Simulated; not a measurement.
# Optical spectrum of ZnH2S2 (model structure), level by level, part 2 of 2

Aim: to see which settings the spectrum of ZnH2S2 (model structure) depends on, and what each costs. The structure is a model built here, which may or may not match a known phase. It was built so: All Mg replaced by Zn and O replaced by S in the C2/m structure of MgH2O2.

DFT, PBE, plane-wave PAW, default files, scalar-relativistic, independent-particle optical response without local fields.

So far, electronic dielectric constant ε∞, mean over x, y and z (by symmetry where fewer were run): step 3 (spectrum) 5.05.

## Step 7: Line shape, Methfessel-Paxton

The broadening is typed; it stands in for lifetimes and for the finite mesh, and it sets peak heights.

This step: DFT, PBE, plane-wave PAW, default files, scalar-relativistic, independent-particle optical response without local fields.

The input, input.yaml:

```yaml
crystal:
  lattice:
    - [3.3833588241, -1.9492828692, -0.0045388384]
    - [3.3833588241, 1.9492828692, -0.0045388384]
    - [-0.0079563961, 0.0, 6.2767152322]
  atoms:
    - { symbol: Zn, position: [0.0, 0.0, 0.0] }
    - { symbol: S, position: [0.6671533271, 0.6671533271, 0.1910309044] }
    - { symbol: S, position: [0.3328466729, 0.3328466729, 0.8089690956] }
    - { symbol: H, position: [0.6668062297, 0.6668062297, 0.4071887806] }
    - { symbol: H, position: [0.3331937703, 0.3331937703, 0.5928112194] }
kpoints:
  mp_grid: { grid: [7, 7, 4] }
scf:
  occupations: { method: fixed }
hamiltonian:
  xc: pbe
  pseudopotentials: { kind: paw }
output:
  optics:
    e_range: [0, 20]
    de: 0.05
    sigma: 0.05
    scheme: methfessel_paxton
    nscf_kmesh: { grid: [8, 8, 4] }
    bands: auto
```

Launch:

```bash
> dft run input.yaml --threads 2 --pin off --max-ram 5120MiB --backend cpu --events-out ev --progress --plain --runs-dir out
```

Numbers of over 12 decimals in the logs are rounded to 6 here.

What it wrote:

```text
[...]
Crystal: 5 atoms, lattice volume = 82.791 Å³
Basis set: ecut = 420 eV, 1641 PW (Γ)
Bands: 18, of which v1, the nominal top of the filled ones, is band 13 counted from 1 (12 counted from 0)
[...]
k-points: 60 of 196
[...]
SCF 1 converged in 10 iterations: F = -5156.176946 eV  dr2 = 9.69e-12
[...]
SCF converged after 10 iterations
Free energy (F): -5156.176946 eV
[...]
Fermi energy:    3.093083 eV
[...]
(head of the table of spectra)
# eps_inf(xx yy zz) = 5.150229 5.153655 4.838609
# eps_inf_bands = all
# eps_inf_summed_bands(xx yy zz) = 5.124777 5.128197 4.814206
# eps_inf_completed(xx yy zz) = 5.150229 5.153655 4.838609
# k_sum = mesh_cells
# eps2_relative_error = 0.0006
# eps_inf_relative_error = 0.0037
# f_sum_n_eff(xx yy zz) = 16.492102 16.491767 16.762366 of n_electrons = 26.000000
# f_sum_n_eff_momentum_only(xx yy zz) = 18.893182 18.892518 19.173196
# n_bands = 71
# n_bands_set_by = photon_energy
# valid_up_to_ev = 39.447588
# evaluated_top_ev = 56.000000
# all_electron_strengths = true
# band_completion = completed
# lanczos_steps = 6
# wanted_up_to_ev = 28.239977
# change_inside_cells = 0.0003 (estimated)
```

The job ended after 76 s (2 threads of Intel Xeon Platinum 8559C (Emerald Rapids), shared host; peak memory 1.3 GiB; 2.5 min of CPU time).

Read-outs, printed or worked out from the files:

* electronic dielectric constant ε∞, mean over x, y and z (by symmetry where fewer were run): 5.047
* absorption onset, first axis (α over 10⁴ cm⁻¹, or the direct gap if that lies higher): 2.665 eV
* main peak of Im epsilon, first axis: 5.156 eV
* photocurrent from vertical transitions in a film 500 nm thick on a perfect mirror (two passes), AM1.5G, no front reflection, all carriers collected: 4.257 mA/cm²
* least direct gap on the mesh: 2.649 eV
* spectra valid up to: 39.45 eV
* program's estimate of the k-sum error in Im epsilon: 0.06 %
* electrons in the f-sum: 16.49

The Im ε, E ∥ z has structure finer than the step of the table below, so its rows give means over 0.5 eV, whole bins alone (the curve runs from 0 to 20 eV). Peaks (eV: height): base run 6.10: 9.23, 7.65: 9.47; line shape, Methfessel-Paxton 6.10: 9.75, 7.70: 10.3, 9.80: 5.22.

The runs together, line E ∥ z. Im ε, E ∥ z against photon energy; means over each step:

```csv
photon energy (eV),base run,"line shape, Methfessel-Paxton"
2.5,3.9e-4,5.4e-5
3.0,0.0251,0.0186
3.5,0.157,0.150
4.0,0.455,0.435
4.5,1.25,1.19
5.0,4.82,4.85
5.5,8.12,8.16
6.0,8.78,8.97
6.5,5.93,5.68
7.0,6.17,6.23
7.5,8.96,9.10
8.0,8.01,8.03
8.5,5.20,5.07
9.0,4.23,4.22
9.5,4.28,4.23
10.0,4.32,4.40
10.5,3.87,3.84
11.0,3.52,3.59
11.5,2.61,2.59
12.0,1.85,1.84
12.5,1.15,1.12
13.0,0.908,0.908
13.5,0.768,0.771
14.0,0.631,0.630
14.5,0.521,0.516
15.0,0.452,0.452
15.5,0.425,0.424
16.0,0.425,0.429
16.5,0.357,0.354
17.0,0.303,0.302
17.5,0.266,0.267
18.0,0.252,0.248
18.5,0.268,0.274
19.0,0.197,0.195
19.5,0.153,0.152
```

ε∞ stays at 5.05, the least direct gap stays at 2.65 eV, the onset goes from 2.65 to 2.67 eV and the main peak goes from 5.14 to 5.16 eV, at 2.1 times the base run's time.

## Step 8: Scissors of 0.8 eV

The gap is opened by hand; the transitions move up and the static response falls.

Edit input.yaml of step 7 so:

```diff
@@ -22,4 +22,4 @@
     de: 0.05
-    sigma: 0.05
-    scheme: methfessel_paxton
+    sigma: 0.2
+    scissors: 0.8
     nscf_kmesh: { grid: [8, 8, 4] }
```

What it wrote:

```text
[...]
Crystal: 5 atoms, lattice volume = 82.791 Å³
Basis set: ecut = 420 eV, 1641 PW (Γ)
Bands: 18, of which v1, the nominal top of the filled ones, is band 13 counted from 1 (12 counted from 0)
[...]
k-points: 60 of 196
[...]
SCF 1 converged in 10 iterations: F = -5156.176946 eV  dr2 = 9.69e-12
[...]
SCF converged after 10 iterations
Free energy (F): -5156.176946 eV
[...]
Fermi energy:    3.093083 eV
[...]
(head of the table of spectra)
# eps_inf(xx yy zz) = 4.667293 4.670068 4.452498
# eps_inf_bands = all
# eps_inf_summed_bands(xx yy zz) = 4.639068 4.641835 4.425526
# eps_inf_completed(xx yy zz) = 4.667293 4.670068 4.452498
# k_sum = mesh_cells
# eps2_relative_error = 0.0012
# eps_inf_relative_error = 0.0037
# f_sum_n_eff(xx yy zz) = 16.115036 16.114629 16.411016 of n_electrons = 26.000000
# f_sum_n_eff_momentum_only(xx yy zz) = 18.714357 18.714215 19.014355
# n_bands = 65
# n_bands_set_by = photon_energy
# valid_up_to_ev = 36.906165
# evaluated_top_ev = 55.000000
# all_electron_strengths = true
# band_completion = completed
# lanczos_steps = 7
# wanted_up_to_ev = 28.239977
# change_inside_cells = 0.0002 (estimated)
```

The job ended after 31 s (2 threads; peak memory 1.2 GiB).

Read-outs, printed or worked out from the files:

- electronic dielectric constant ε∞, mean over x, y and z (by symmetry where fewer were run): 4.597
- absorption onset, first axis (α over 10⁴ cm⁻¹, or the direct gap if that lies higher): 3.449 eV
- main peak of Im epsilon, first axis: 5.945 eV
- photocurrent from vertical transitions in a film 500 nm thick on a perfect mirror (two passes), AM1.5G, no front reflection, all carriers collected: 0.5019 mA/cm²
- least direct gap on the mesh: 3.449 eV
- bands summed: 65
- spectra valid up to: 36.91 eV
- program's estimate of the k-sum error in Im epsilon: 0.12 %
- electrons in the f-sum: 16.12

The runs together, line E ∥ x or y. Table of Im ε, E ∥ x or y by photon energy; read off at these points:

```csv
photon energy (eV),base run,scissors of 0.8 eV
2.00,0,0
2.50,0.0599,0
3.00,1.14,2.3e-4
3.50,1.83,0.373
4.00,3.45,1.52
4.50,5.67,2.10
5.00,9.60,4.52
5.15,11.3,5.09
5.50,6.05,6.39
6.00,4.60,11.0
6.50,5.94,4.71
7.00,6.43,5.11
7.50,4.53,6.17
8.00,3.70,5.71
8.50,3.59,4.17
9.00,3.90,3.52
9.50,3.18,3.60
10.00,2.91,3.75
10.50,2.25,3.07
11.00,2.04,2.61
11.50,1.82,2.09
12.00,1.65,1.95
12.50,1.79,1.75
13.00,2.20,1.61
13.50,1.35,2.18
14.00,0.918,1.81
14.50,0.872,1.18
15.00,0.762,0.841
15.50,0.663,0.857
16.00,0.604,0.693
16.50,0.668,0.636
17.00,0.529,0.625
17.50,0.493,0.657
18.00,0.441,0.481
18.50,0.381,0.494
19.00,0.331,0.415
19.50,0.314,0.351
20.00,0.294,0.317
```

ε∞ goes from 5.05 to 4.60, the least direct gap goes from 2.65 to 3.45 eV, the onset goes from 2.65 to 3.45 eV and the main peak goes from 5.14 to 5.94 eV, at about the same cost.

## Step 9: Runs side by side

Missteps, static runs and runs along another axis are left out of this table.

Times are for 2 threads of Intel Xeon Platinum 8559C (Emerald Rapids), shared host. The runs compared:

```csv
no.,run,"absorption onset, first axis (α over 10⁴ cm⁻¹, or the direct gap if that lies higher) (eV)",least direct gap on the mesh (eV),"electronic dielectric constant ε∞, mean over x, y and z (by symmetry where fewer were run)","main peak of Im epsilon, first axis (eV)",time,memory (GiB)
1,spectrum,2.649,2.649,5.050,5.145,36 s,1.2
2,bands of the ground state alone,2.649,2.649,4.843,5.145,16 s,0.67
3,functional revpbe,2.807,2.807,4.899,5.239,37 s,1.2
4,"line shape, Methfessel-Paxton",2.665,2.649,5.047,5.156,76 s,1.3
5,scissors of 0.8 eV,3.449,3.449,4.597,5.945,31 s,1.2
```

## Step 10: What came out

| Item | Value |
| --- | --- |
| electronic dielectric constant ε∞, mean over x, y and z (by symmetry where fewer were run) (independent particles) | 5.05 |
| absorption onset, first axis (α over 10⁴ cm⁻¹, or the direct gap if that lies higher) | 2.65 eV |
| main peak of Im epsilon, first axis | 5.14 eV |
| photocurrent from vertical transitions in a film 500 nm thick on a perfect mirror (two passes), AM1.5G, no front reflection, all carriers collected | 4.32 mA/cm² |

In words: ε∞, missteps apart, moves most in “scissors of 0.8 eV” (-9 %), “bands of the ground state alone, against the summed bands alone” (-4 %) and “functional revpbe” (-3 %). It changes by under 1 % in “line shape, Methfessel-Paxton”. Absorption passes 10⁴ cm⁻¹ from the direct gap on, 2.65 eV, inside the visible range. Across the runs of step 9 the absorption onset, first axis (α over 10⁴ cm⁻¹, or the direct gap if that lies higher) runs from 2.65 eV (spectrum) to 3.45 eV (scissors of 0.8 eV), while the wall time spans a factor of 4.8. Excitons and phonon-assisted transitions are missing, and so are local fields; PBE gaps are as a rule too small, which pulls the onset down and ε∞ up. In the base run ε includes the program's bounded estimate of what the bands above those summed add. The cell grew by 30 % in the relaxation, which can come from the guessed start or, where layers or molecules are weakly bound, from the missing dispersion term; a larger cell lowers ε.

[Logs are printed without paths, hosts, clocks, repeated set-up lines and the standing remarks that a program may print on its own settings, such as how far it seeks lower states.]

[Hosts, paths, dates, database ids (printed as entryN), source tags and the programs' standing remarks are cut or masked in the printed files.]
